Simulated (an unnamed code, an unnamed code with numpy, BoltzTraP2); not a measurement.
# Band extrema and thermoelectric coefficients of H, part 3 of 3

How do electrons and holes move in H? Find the band edges, their curvature and the transport coefficients against doping.

unnamed code; DFT PBEsol, scalar-relativistic, plane waves, PAW.

So far, gap on the ground-state mesh (eV): step 2 (a first look on a coarse mesh) 8.21; step 4 (relaxing the structure) 8.59; step 5 (tight relaxation) 8.68; step 6 (band mesh and path) 8.68; step 7 (effective masses) 8.68.

## 8. Boltzmann transport at constant relaxation time

Boltzmann transport with one relaxation time: doping only moves the chemical potential, and τ drops out of the Seebeck and Hall coefficients.

This step: DFT PBEsol, scalar-relativistic, plane waves, PAW (unnamed code with numpy post-processing).

This step gave:

* hole density-of-states mass at 300 K: 5.59 m_e, all valleys
* electron density-of-states mass at 300 K: 0.94 m_e, all valleys; rough where light
* gap used: 8.680 eV

Rigid bands, constant relaxation time; rows that the mesh does not resolve are left out. Transport, by row, the first 40 of 48 rows:

| T (K) | doping (cm^-3, + holes) | mu - E_VBM (eV) | S x (uV/K) | S y (uV/K) | S z (uV/K) | sigma/tau x (1/(Ω m s)) | sigma/tau y (1/(Ω m s)) | sigma/tau z (1/(Ω m s)) | kappa_e/tau x (W/(m K s)) | kappa_e/tau y (W/(m K s)) | kappa_e/tau z (W/(m K s)) | S² sigma/tau x (W/(m K² s)) | S² sigma/tau y (W/(m K² s)) | S² sigma/tau z (W/(m K² s)) | R_H, B along z (cm³/C) | Lorenz number (1e-8 V²/K²) | conductivity mass (m_e) | minority/majority carriers | mean S with tau ~ 1/DOS (uV/K) |
| --- | --- | --- | --- | --- | --- | --- | --- | --- | --- | --- | --- | --- | --- | --- | --- | --- | --- | --- | --- |
| 300 | -1.00e21 | 9.033 | -42.1 | -42.6 | -32.7 | 2.44e19 | 2.26e19 | 4.11e19 | 1.79e14 | 1.65e14 | 3.02e14 | 4.33e10 | 4.11e10 | 4.40e10 | -0.00623 | 2.44 | 0.959 | 5.90e-153 | -7 |
| 300 | -3.00e20 | 8.856 | -60.4 | -59 | -56.4 | 7.56e18 | 7.02e18 | 1.55e19 | 5.36e13 | 4.97e13 | 1.05e14 | 2.76e10 | 2.44e10 | 4.94e10 | -0.0208 | 2.31 | 0.842 | 1.90e-149 | -33.5 |
| 300 | -1.00e20 | 8.758 | -112.3 | -112.8 | -116.2 | 2.53e18 | 2.37e18 | 5.16e18 | 1.62e13 | 1.49e13 | 3.19e13 | 3.20e10 | 3.01e10 | 6.96e10 | -0.0625 | 2.09 | 0.841 | 2.50e-147 | -86.5 |
| 300 | -3.00e19 | 8.699 | -195.3 | -198 | -204.2 | 7.70e17 | 7.10e17 | 1.49e18 | 4.49e12 | 4.10e12 | 8.63e12 | 2.94e10 | 2.78e10 | 6.21e10 | -0.208 | 1.93 | 0.854 | 8.10e-146 | -164.9 |
| 300 | -1.00e19 | 8.662 | -283.3 | -286.9 | -294.2 | 2.59e17 | 2.36e17 | 4.87e17 | 1.45e12 | 1.32e12 | 2.75e12 | 2.08e10 | 1.94e10 | 4.22e10 | -0.625 | 1.87 | 0.861 | 9.90e-145 | -250.4 |
| 300 | -3.00e18 | 8.629 | -384.6 | -388.7 | -396.2 | 7.78e16 | 7.08e16 | 1.45e17 | 4.29e11 | 3.89e11 | 8.12e11 | 1.15e10 | 1.07e10 | 2.28e10 | -2.08 | 1.85 | 0.864 | 1.20e-143 | -350.6 |
| 300 | -1.00e18 | 8.599 | -478.6 | -482.8 | -490.4 | 2.60e16 | 2.36e16 | 4.82e16 | 1.42e11 | 1.29e11 | 2.69e11 | 5.95e9 | 5.49e9 | 1.16e10 | -6.25 | 1.84 | 0.865 | 1.10e-142 | -444.2 |
| 300 | -1.00e17 | 8.539 | -676.7 | -680.9 | -688.6 | 2.60e15 | 2.36e15 | 4.82e15 | 1.42e10 | 1.29e10 | 2.69e10 | 1.19e9 | 1.09e9 | 2.29e9 | -62.5 | 1.84 | 0.865 | 1.20e-140 | -642.2 |
| 300 | 1.00e17 | 0.2096 | 937.4 | 900 | 901.5 | 1.92e14 | 1.40e15 | 6.24e14 | 1.23e9 | 7.18e9 | 3.33e9 | 1.69e8 | 1.13e9 | 5.07e8 | 54.2 | 1.77 | 3.82 | 1.20e-140 | 861.1 |
| 300 | 1.00e18 | 0.15 | 739 | 701.6 | 703.1 | 1.92e15 | 1.40e16 | 6.24e15 | 1.23e10 | 7.19e10 | 3.33e10 | 1.05e9 | 6.87e9 | 3.08e9 | 5.42 | 1.77 | 3.82 | 1.20e-142 | 662.7 |
| 300 | 3.00e18 | 0.1215 | 644.4 | 607 | 608.5 | 5.77e15 | 4.19e16 | 1.87e16 | 3.68e10 | 2.16e11 | 9.99e10 | 2.39e9 | 1.54e10 | 6.93e9 | 1.81 | 1.77 | 3.82 | 1.30e-143 | 568.1 |
| 300 | 1.00e19 | 0.0902 | 540.7 | 503.4 | 504.9 | 1.92e16 | 1.40e17 | 6.23e16 | 1.23e11 | 7.19e11 | 3.33e11 | 5.63e9 | 3.54e10 | 1.59e10 | 0.542 | 1.77 | 3.82 | 1.20e-144 | 464.6 |
| 300 | 3.00e19 | 0.0612 | 446.3 | 409.1 | 410.7 | 5.80e16 | 4.18e17 | 1.87e17 | 3.71e11 | 2.16e12 | 1.00e12 | 1.16e10 | 7.00e10 | 3.15e10 | 0.18 | 1.78 | 3.83 | 1.30e-145 | 370.6 |
| 300 | 1.00e20 | 0.0281 | 343.6 | 307 | 308.8 | 1.96e17 | 1.39e18 | 6.19e17 | 1.26e12 | 7.27e12 | 3.37e12 | 2.32e10 | 1.31e11 | 5.91e10 | 0.0539 | 1.8 | 3.84 | 1.00e-146 | 269.3 |
| 300 | 3.00e20 | -0.006 | 251.8 | 216.7 | 219.5 | 6.11e17 | 4.11e18 | 1.83e18 | 3.96e12 | 2.22e13 | 1.03e13 | 3.88e10 | 1.93e11 | 8.84e10 | 0.0177 | 1.86 | 3.87 | 9.30e-148 | 181.3 |
| 300 | 1.00e21 | -0.0564 | 158.6 | 127.5 | 132.4 | 2.26e18 | 1.31e19 | 5.95e18 | 1.51e13 | 7.76e13 | 3.49e13 | 5.68e10 | 2.13e11 | 1.04e11 | 0.00506 | 1.99 | 3.96 | 4.00e-149 | 97.7 |
| 600 | -1.00e21 | 9.019 | -80.5 | -80.9 | -68.4 | 2.42e19 | 2.24e19 | 4.05e19 | 3.54e14 | 3.28e14 | 6.15e14 | 1.57e11 | 1.46e11 | 1.89e11 | -0.00622 | 2.48 | 0.971 | 1.60e-76 | -15 |
| 600 | -3.00e20 | 8.84 | -121.1 | -120.2 | -110 | 7.51e18 | 6.95e18 | 1.48e19 | 1.07e14 | 9.97e13 | 1.91e14 | 1.10e11 | 1.00e11 | 1.79e11 | -0.0208 | 2.27 | 0.868 | 1.70e-74 | -63.7 |
| 600 | -1.00e20 | 8.732 | -189.5 | -189 | -185.5 | 2.52e18 | 2.35e18 | 5.06e18 | 3.27e13 | 3.02e13 | 5.87e13 | 9.05e10 | 8.38e10 | 1.74e11 | -0.0624 | 2.04 | 0.851 | 4.20e-73 | -141.8 |
| 600 | -3.00e19 | 8.65 | -283.3 | -283.6 | -283 | 7.61e17 | 7.06e17 | 1.51e18 | 9.36e12 | 8.58e12 | 1.68e13 | 6.10e10 | 5.68e10 | 1.21e11 | -0.208 | 1.94 | 0.851 | 6.90e-72 | -237.1 |
| 600 | -1.00e19 | 8.587 | -375 | -375.7 | -375.9 | 2.54e17 | 2.35e17 | 5.02e17 | 3.07e12 | 2.81e12 | 5.49e12 | 3.57e10 | 3.32e10 | 7.10e10 | -0.624 | 1.91 | 0.852 | 6.90e-71 | -329 |
| 600 | -3.00e18 | 8.523 | -477.8 | -478.5 | -479 | 7.63e16 | 7.06e16 | 1.50e17 | 9.16e11 | 8.37e11 | 1.64e12 | 1.74e10 | 1.62e10 | 3.45e10 | -2.08 | 1.9 | 0.853 | 8.00e-70 | -431.7 |
| 600 | -1.00e18 | 8.465 | -572.1 | -573 | -573.5 | 2.54e16 | 2.35e16 | 5.02e16 | 3.05e11 | 2.79e11 | 5.45e11 | 8.32e9 | 7.73e9 | 1.65e10 | -6.24 | 1.9 | 0.853 | 7.30e-69 | -526.1 |
| 600 | -1.00e17 | 8.346 | -770.4 | -771.3 | -771.9 | 2.54e15 | 2.35e15 | 5.01e15 | 3.05e10 | 2.78e10 | 5.44e10 | 1.51e9 | 1.40e9 | 2.99e9 | -62.4 | 1.9 | 0.853 | 7.30e-67 | -724.3 |
| 600 | 1.00e17 | 0.4726 | 1035 | 987.9 | 986.3 | 2.40e14 | 1.25e15 | 5.63e14 | 3.23e9 | 1.27e10 | 5.28e9 | 2.58e8 | 1.22e9 | 5.48e8 | 43.8 | 1.73 | 4.12 | 7.30e-67 | 942.6 |
| 600 | 1.00e18 | 0.3535 | 836.6 | 789.5 | 787.9 | 2.40e15 | 1.25e16 | 5.63e15 | 3.23e10 | 1.27e11 | 5.28e10 | 1.68e9 | 7.78e9 | 3.50e9 | 4.38 | 1.73 | 4.12 | 7.30e-69 | 744.2 |
| 600 | 3.00e18 | 0.2967 | 741.9 | 694.8 | 693.3 | 7.22e15 | 3.74e16 | 1.69e16 | 9.69e10 | 3.82e11 | 1.58e11 | 3.97e9 | 1.81e10 | 8.12e9 | 1.46 | 1.73 | 4.12 | 8.20e-70 | 649.6 |
| 600 | 1.00e19 | 0.2343 | 638.2 | 591.1 | 589.6 | 2.41e16 | 1.25e17 | 5.63e16 | 3.23e11 | 1.27e12 | 5.28e11 | 9.80e9 | 4.36e10 | 1.96e10 | 0.438 | 1.73 | 4.12 | 7.30e-71 | 545.9 |
| 600 | 3.00e19 | 0.1771 | 543.6 | 496.7 | 495.1 | 7.23e16 | 3.74e17 | 1.69e17 | 9.71e11 | 3.82e12 | 1.58e12 | 2.14e10 | 9.22e10 | 4.14e10 | 0.146 | 1.73 | 4.12 | 8.10e-72 | 451.4 |
| 600 | 1.00e20 | 0.1135 | 440.3 | 393.6 | 391.9 | 2.42e17 | 1.24e18 | 5.61e17 | 3.26e12 | 1.28e13 | 5.28e12 | 4.70e10 | 1.92e11 | 8.61e10 | 0.0435 | 1.74 | 4.13 | 7.10e-73 | 348.4 |
| 600 | 3.00e20 | 0.0528 | 346.9 | 300.8 | 298.8 | 7.38e17 | 3.69e18 | 1.67e18 | 9.93e12 | 3.84e13 | 1.59e13 | 8.87e10 | 3.34e11 | 1.49e11 | 0.0143 | 1.75 | 4.16 | 7.30e-74 | 255.9 |
| 600 | 1.00e21 | -0.0227 | 247.7 | 203.7 | 200.2 | 2.57e18 | 1.19e19 | 5.41e18 | 3.48e13 | 1.29e14 | 5.28e13 | 1.58e11 | 4.95e11 | 2.17e11 | 0.00406 | 1.81 | 4.24 | 5.10e-75 | 158.9 |
| 900 | -1.00e21 | 8.996 | -116.1 | -117.6 | -108 | 2.36e19 | 2.19e19 | 3.98e19 | 5.03e14 | 4.78e14 | 9.46e14 | 3.18e11 | 3.03e11 | 4.64e11 | -0.00619 | 2.51 | 0.992 | 7.50e-51 | -32 |
| 900 | -3.00e20 | 8.81 | -174.6 | -174.7 | -160.8 | 7.38e18 | 6.83e18 | 1.38e19 | 1.59e14 | 1.49e14 | 2.85e14 | 2.25e11 | 2.09e11 | 3.58e11 | -0.0208 | 2.35 | 0.904 | 2.70e-49 | -95.9 |
| 900 | -1.00e20 | 8.687 | -250.7 | -250.6 | -239.8 | 2.49e18 | 2.31e18 | 4.80e18 | 5.14e13 | 4.81e13 | 9.06e13 | 1.56e11 | 1.45e11 | 2.76e11 | -0.0624 | 2.2 | 0.881 | 4.00e-48 | -180 |
| 900 | -3.00e19 | 8.579 | -347.5 | -347.5 | -338.5 | 7.49e17 | 6.95e17 | 1.45e18 | 1.51e13 | 1.41e13 | 2.64e13 | 9.05e10 | 8.39e10 | 1.66e11 | -0.208 | 2.13 | 0.875 | 5.40e-47 | -279.6 |
| 900 | -1.00e19 | 8.489 | -440.1 | -440.2 | -431.7 | 2.50e17 | 2.32e17 | 4.85e17 | 5.01e12 | 4.66e12 | 8.73e12 | 4.85e10 | 4.49e10 | 9.04e10 | -0.624 | 2.11 | 0.874 | 5.20e-46 | -373 |
| 900 | -3.00e18 | 8.394 | -543.2 | -543.3 | -535 | 7.51e16 | 6.96e16 | 1.46e17 | 1.50e12 | 1.39e12 | 2.61e12 | 2.21e10 | 2.05e10 | 4.17e10 | -2.08 | 2.11 | 0.874 | 5.90e-45 | -476.3 |
| 900 | -1.00e18 | 8.308 | -637.6 | -637.7 | -629.5 | 2.50e16 | 2.32e16 | 4.86e16 | 4.99e11 | 4.65e11 | 8.69e11 | 1.02e10 | 9.44e9 | 1.92e10 | -6.24 | 2.1 | 0.874 | 5.30e-44 | -570.8 |
| 900 | -1.00e17 | 8.13 | -836 | -836.1 | -827.9 | 2.50e15 | 2.32e15 | 4.86e15 | 4.99e10 | 4.64e10 | 8.69e10 | 1.75e9 | 1.62e9 | 3.33e9 | -62.4 | 2.1 | 0.873 | 5.30e-42 | -769.2 |

Mean of the diagonal. Seebeck coefficient against p-type doping:

| p-type doping (cm^-3) | 300 K (μV/K) | 600 K (μV/K) | 900 K (μV/K) |
| --- | --- | --- | --- |
| 1.0e17 | 913 | 1003 | 1054 |
| 1.0e18 | 715 | 805 | 856 |
| 3.0e18 | 620 | 710 | 761 |
| 1.0e19 | 516 | 606 | 657 |
| 3.0e19 | 422 | 512 | 563 |
| 1.0e20 | 320 | 409 | 459 |
| 3.0e20 | 229 | 316 | 365 |
| 1.0e21 | 140 | 217 | 264 |

The density of states has structure finer than the step of the table below, so its rows give means over 0.5 eV, whole bins alone (the curve runs from -1.5 to 10.1 eV). Peaks (eV: height): -0.30: 5.70, 9.58: 2.47.

The density of states by energy, zero at the valence-band maximum; means over each step:

energy (eV), density of states (states/eV/cell) and a bar:
```
     -1.0       2.02 #############
     -0.5       4.69 ##############################
      0.0       1.12 #######
      0.5       0.00 
      1.0       0.00 
      1.5       0.00 
      2.0       0.00 
      2.5       0.00 
      3.0       0.00 
      3.5       0.00 
      4.0       0.00 
      4.5       0.00 
      5.0       0.00 
      5.5       0.00 
      6.0       0.00 
      6.5       0.00 
      7.0       0.00 
      7.5       0.00 
      8.0       0.00 
      8.5       0.01 
      9.0       0.39 ###
      9.5       1.88 ############
```

Settings: bands on 16×16×8 points, 2199 star functions (5 a point), sums on 96×96×42; no shift of the gap.

The thermal density-of-states mass of electrons, 0.94 mₑ, agrees with 0.9 mₑ from the curvature and the valley count.

## 9. BoltzTraP2

A public code on the same bands checks the own sums.

This step: DFT PBEsol, scalar-relativistic, plane waves, PAW; rigid bands, constant relaxation time (BoltzTraP2 26.3.1).

On the command line:

```
> btp2 -vv -n 2 interpolate -m 8 -e -0.2 -E 0.2 boltztrap.boltztrap
> btp2 -vv -n 2 integrate interpolation.bt2 250:800:250
```

Numbers of over 12 decimals in the logs are rounded to 6 here.

The log of the run:

```text
[... loader messages cut ...]
INFO    │ successfully loaded a VASP calculation
INFO    │ Fermi energy: -0.154510
INFO    │ Number of independent second-order linear response tensors: 3
INFO    │ Nvalence (before BANDANA) = 4.0
INFO    │ BANDANA output
INFO    │ 0 -0.365771 -0.319273 True
INFO    │ 1 -0.358086 -0.313997 True
INFO    │ 2 0.00497796 0.089520 True
INFO    │ 3 0.037087 0.111275 True
INFO    │ Nvalence (after BANDANA chops off low and high lying bands) = 4.0
INFO    │ there are 365 irreducible k points in the input
INFO    │ 2920 irreducible k points have been requested
INFO    │ 8 unique rotations
INFO    │ 23360 total k points in the sphere
INFO    │ 3288 irreducible k points have been generated
INFO    │ the interpolation took 0.577 s
INFO    │ about to save the results to <dir>
INFO    │ saving the results took 0.079 s
INFO    │ successfully loaded a BT2 calculation
INFO    │ Fermi energy: -0.154510
INFO    │ sucessfully loaded interpolation.bt2
INFO    │ rebuilding the bands took 0.259 s
INFO    │ computing the DOS took 0.125 s
INFO    │ smoothing the DOS took 0.000953 s
INFO    │ Temperatures: [250. 500. 750.]
INFO    │ Fermi level from DFT: -0.154510
INFO    │ Refined Fermi level: -0.154530
INFO    │ Intrinsic chemical potential for each T: [-0.15452974 -0.15452974 -0.15452974]
INFO    │ Chemical potentials: [-0.34381621 -0.34342063 -0.34302505 ...  0.08816045  0.08855603
INFO    │   0.08895161]
INFO    │ computing the FD moments took 0.476 s
INFO    │ trace output file: interpolation.trace
INFO    │ conductivity/seebeck output file: interpolation.condtens
INFO    │ Hall coefficient output file: interpolation.halltens
INFO    │ JSON output file: interpolation.btj
```

Run time: 5.9 s. Hardware: 2 threads of Arm Neoverse V1, shared host; peak memory 0.37 GiB; 6.2 s of CPU time.

Resolved: 1.6 or more steps of the interpolation mesh to the thermal or Fermi wavevector, and some 400 points in the thermal shell; interpolated between the rows of .condtens and .halltens to the stated doping. Transport, by row:

| T (K) | doping (cm^-3, + holes) | mu - E_VBM (eV) | S x (uV/K) | S y (uV/K) | S z (uV/K) | sigma/tau x (1/(Ω m s)) | sigma/tau y (1/(Ω m s)) | sigma/tau z (1/(Ω m s)) | kappa_e/tau x (W/(m K s)) | kappa_e/tau y (W/(m K s)) | kappa_e/tau z (W/(m K s)) | R_H xyz, B along z (cm³/C) | resolved by the mesh |
| --- | --- | --- | --- | --- | --- | --- | --- | --- | --- | --- | --- | --- | --- |
| 250 | -1.00e21 | 9.034 | -34.5 | -34.8 | -25.2 | 2.46e19 | 2.27e19 | 4.11e19 | 1.48e14 | 1.38e14 | 2.54e14 | -0.00621 | yes |
| 250 | -3.00e20 | 8.857 | -51.1 | -46.1 | -47.3 | 7.47e18 | 7.00e18 | 1.52e19 | 4.48e13 | 4.15e13 | 9.34e13 | -0.0209 | no |
| 250 | -1.00e20 | 8.76 | -96.5 | -96.6 | -105.7 | 2.53e18 | 2.41e18 | 5.05e18 | 1.35e13 | 1.27e13 | 2.82e13 | -0.0615 | no |
| 250 | -3.00e19 | 8.704 | -179.2 | -178.9 | -179 | 7.39e17 | 7.04e17 | 1.49e18 | 3.69e12 | 3.50e12 | 7.56e12 | -0.21 | no |
| 250 | -1.00e19 | 8.671 | -262.4 | -264.9 | -266.8 | 2.46e17 | 2.32e17 | 4.88e17 | 1.22e12 | 1.12e12 | 2.37e12 | -0.635 | yes |
| 250 | -1.00e18 | 8.617 | -454 | -459.2 | -461.9 | 2.48e16 | 2.31e16 | 4.83e16 | 1.22e11 | 1.09e11 | 2.30e11 | -6.35 | yes |
| 250 | 1.00e18 | 0.1196 | 713.2 | 678.7 | 676.6 | 1.81e15 | 1.43e16 | 6.43e15 | 9.53e9 | 6.08e10 | 2.91e10 | 5.56 | yes |
| 250 | 1.00e19 | 0.0697 | 515.1 | 480.7 | 478.7 | 1.81e16 | 1.43e17 | 6.42e16 | 9.64e10 | 6.11e11 | 2.92e11 | 0.556 | yes |
| 250 | 3.00e19 | 0.0454 | 421 | 386.6 | 384.8 | 5.46e16 | 4.28e17 | 1.92e17 | 2.91e11 | 1.84e12 | 8.79e11 | 0.185 | yes |
| 250 | 1.00e20 | 0.0173 | 318.8 | 284.9 | 283.9 | 1.85e17 | 1.42e18 | 6.34e17 | 9.92e11 | 6.19e12 | 2.96e12 | 0.0552 | yes |
| 250 | 3.00e20 | -0.0127 | 228.5 | 195.7 | 197.3 | 5.81e17 | 4.20e18 | 1.86e18 | 3.15e12 | 1.90e13 | 9.04e12 | 0.0181 | yes |
| 250 | 1.00e21 | -0.0596 | 139.4 | 109.2 | 116.4 | 2.18e18 | 1.33e19 | 5.99e18 | 1.22e13 | 6.77e13 | 3.05e13 | 0.0052 | yes |
| 500 | -1.00e21 | 9.025 | -67.4 | -67.9 | -55.7 | 2.43e19 | 2.25e19 | 4.07e19 | 2.96e14 | 2.73e14 | 5.07e14 | -0.00622 | yes |
| 500 | -3.00e20 | 8.847 | -102.3 | -99.9 | -91.9 | 7.50e18 | 6.95e18 | 1.50e19 | 8.89e13 | 8.35e13 | 1.64e14 | -0.0208 | yes |
| 500 | -1.00e20 | 8.742 | -166.9 | -165 | -165.1 | 2.50e18 | 2.37e18 | 5.14e18 | 2.65e13 | 2.46e13 | 4.95e13 | -0.0621 | no |
| 500 | -3.00e19 | 8.668 | -259.8 | -258.7 | -260.2 | 7.49e17 | 7.09e17 | 1.52e18 | 7.45e12 | 6.91e12 | 1.42e13 | -0.208 | yes |
| 500 | -1.00e19 | 8.615 | -351.1 | -350.4 | -352.1 | 2.49e17 | 2.36e17 | 5.05e17 | 2.44e12 | 2.25e12 | 4.65e12 | -0.624 | yes |
| 500 | -1.00e18 | 8.512 | -547.8 | -547.4 | -549.2 | 2.49e16 | 2.36e16 | 5.04e16 | 2.41e11 | 2.22e11 | 4.60e11 | -6.25 | yes |
| 500 | 1.00e18 | 0.2828 | 809.7 | 765.1 | 765.5 | 2.25e15 | 1.30e16 | 5.87e15 | 2.50e10 | 1.11e11 | 4.80e10 | 4.76 | yes |
| 500 | 1.00e19 | 0.1834 | 611.7 | 566.9 | 567.2 | 2.26e16 | 1.30e17 | 5.87e16 | 2.53e11 | 1.12e12 | 4.82e11 | 0.475 | yes |
| 500 | 3.00e19 | 0.1356 | 517.2 | 472.4 | 472.8 | 6.78e16 | 3.89e17 | 1.76e17 | 7.62e11 | 3.36e12 | 1.45e12 | 0.158 | yes |
| 500 | 1.00e20 | 0.0822 | 414.1 | 369.5 | 369.9 | 2.28e17 | 1.29e18 | 5.84e17 | 2.56e12 | 1.12e13 | 4.83e12 | 0.0472 | yes |
| 500 | 3.00e20 | 0.0305 | 321 | 277.3 | 277.6 | 6.97e17 | 3.83e18 | 1.74e18 | 7.87e12 | 3.40e13 | 1.45e13 | 0.0155 | yes |
| 500 | 1.00e21 | -0.0363 | 223.2 | 181.9 | 181 | 2.46e18 | 1.23e19 | 5.63e18 | 2.81e13 | 1.16e14 | 4.85e13 | 0.00443 | yes |
| 750 | -1.00e21 | 9.009 | -98.5 | -99.4 | -88 | 2.39e19 | 2.21e19 | 4.01e19 | 4.34e14 | 4.06e14 | 7.80e14 | -0.00621 | yes |
| 750 | -3.00e20 | 8.827 | -149.6 | -148.4 | -135.3 | 7.43e18 | 6.89e18 | 1.43e19 | 1.33e14 | 1.25e14 | 2.37e14 | -0.0208 | yes |
| 750 | -1.00e20 | 8.711 | -222.5 | -220.5 | -212.8 | 2.49e18 | 2.33e18 | 4.95e18 | 4.19e13 | 3.92e13 | 7.39e13 | -0.0622 | yes |
| 750 | -3.00e19 | 8.616 | -318.3 | -316.5 | -310.9 | 7.47e17 | 7.02e17 | 1.49e18 | 1.21e13 | 1.13e13 | 2.14e13 | -0.208 | yes |
| 750 | -1.00e19 | 8.54 | -410.7 | -409 | -403.9 | 2.49e17 | 2.34e17 | 4.98e17 | 3.99e12 | 3.72e12 | 7.06e12 | -0.623 | yes |
| 750 | -1.00e18 | 8.389 | -608 | -606.4 | -601.5 | 2.49e16 | 2.34e16 | 4.98e16 | 3.96e11 | 3.69e11 | 7.00e11 | -6.23 | yes |
| 750 | 1.00e18 | 0.4648 | 868.5 | 818.1 | 812.9 | 2.57e15 | 1.18e16 | 5.28e15 | 4.11e10 | 1.44e11 | 5.74e10 | 3.8 | yes |
| 750 | 1.00e19 | 0.3158 | 670.4 | 619.8 | 614.6 | 2.57e16 | 1.18e17 | 5.28e16 | 4.15e11 | 1.45e12 | 5.75e11 | 0.38 | yes |
| 750 | 3.00e19 | 0.2445 | 575.9 | 525.3 | 520 | 7.72e16 | 3.53e17 | 1.58e17 | 1.25e12 | 4.34e12 | 1.73e12 | 0.126 | yes |
| 750 | 1.00e20 | 0.1655 | 472.4 | 422.1 | 416.7 | 2.58e17 | 1.17e18 | 5.26e17 | 4.17e12 | 1.45e13 | 5.75e12 | 0.0377 | yes |
| 750 | 3.00e20 | 0.0911 | 378.7 | 328.9 | 323.1 | 7.82e17 | 3.50e18 | 1.56e18 | 1.26e13 | 4.35e13 | 1.72e13 | 0.0124 | yes |
| 750 | 1.00e21 | 0.0019 | 278.1 | 230.1 | 223 | 2.69e18 | 1.13e19 | 5.06e18 | 4.32e13 | 1.44e14 | 5.70e13 | 0.00349 | yes |

## 10. Transport again, with the gap or the interpolation changed

Another number of star functions tests whether the interpolation has settled.

This step: DFT PBEsol, scalar-relativistic, plane waves, PAW (unnamed code with numpy post-processing).

Numbers from this step:

- electron density-of-states mass at 300 K: 0.938 m_e, all valleys; rough where light

Mean of the diagonal. Seebeck coefficient against n-type doping:

| n-type doping (cm^-3) | 300 K (μV/K) | 600 K (μV/K) | 900 K (μV/K) |
| --- | --- | --- | --- |
| 1.0e17 | -682 | -771 | -833 |
| 1.0e18 | -484 | -573 | -635 |
| 3.0e18 | -390 | -478 | -540 |
| 1.0e19 | -288 | -376 | -437 |
| 3.0e19 | -200 | -283 | -344 |
| 1.0e20 | - | -188 | -247 |
| 3.0e20 | -58.1 | -117 | -170 |
| 1.0e21 | -38.9 | -76.6 | -114 |

Mean of the diagonal. Table of Seebeck coefficient by p-type doping:

(Unchanged from step 8.)

Settings: bands on 16×16×8 points, 488 star functions (1 a point), sums on 55×55×24; no shift of the gap.

For p-type 1e18 cm⁻³ at 900 K the Seebeck coefficient goes from 856 to 856 µV/K.

## 11. Outcome

```json
{
  "gap": "8.680 eV, indirect",
  "valence-band maximum": "Y",
  "conduction-band minimum": "Γ",
  "electron masses (mₑ)": "0.571, 1.1, 1.16",
  "hole masses along [100], from the top branch down (mₑ)": "",
  "hole masses along [001], from the top branch down (mₑ)": "4.17",
  "Seebeck coefficient at 300 K, n-type 1e19 cm⁻³ (x, y, z)": "-283, -287, -294 µV/K",
  "Seebeck coefficient at 300 K, p-type 1e19 cm⁻³ (x, y, z)": "541, 503, 505 µV/K"
}
```

**Reading.** H has an indirect gap of 8.68 eV at this level, from Y to Γ, with conductivity masses of 0.85 mₑ (from the curvature) for electrons and 3.8 mₑ (thermal average) for holes. The conduction valley is anisotropic: its heaviest mass is 2.0 times its lightest. At 1e20 cm⁻³ and 300 K the power factor over τ is larger for holes, by a factor of 1.6; equal relaxation times are assumed, which favours heavy bands. Between 1e17 and 1e18 cm⁻³ the Seebeck coefficient of holes falls by 198 µV/K, the (k/e) ln 10 = 198 µV/K a decade of a non-degenerate gas. Semilocal functionals usually give gaps that are too small, and light masses that are too light along with them. A zone-centre mode is imaginary: this structure is unstable and would distort. Principal masses come from a fit over all directions and scatter against single directions by up to about 15 % where the bands are not parabolic.

[Launcher and loader lines and one remark on files are left out of these logs.]

[Logs are printed without paths, hosts, clocks, repeated set-up lines and the standing remarks that a program may print on its own settings, such as how far it seeks lower states.]

[Hosts, paths, dates, database ids (printed as entryN), source tags and the programs' standing remarks are cut or masked in the printed files.]
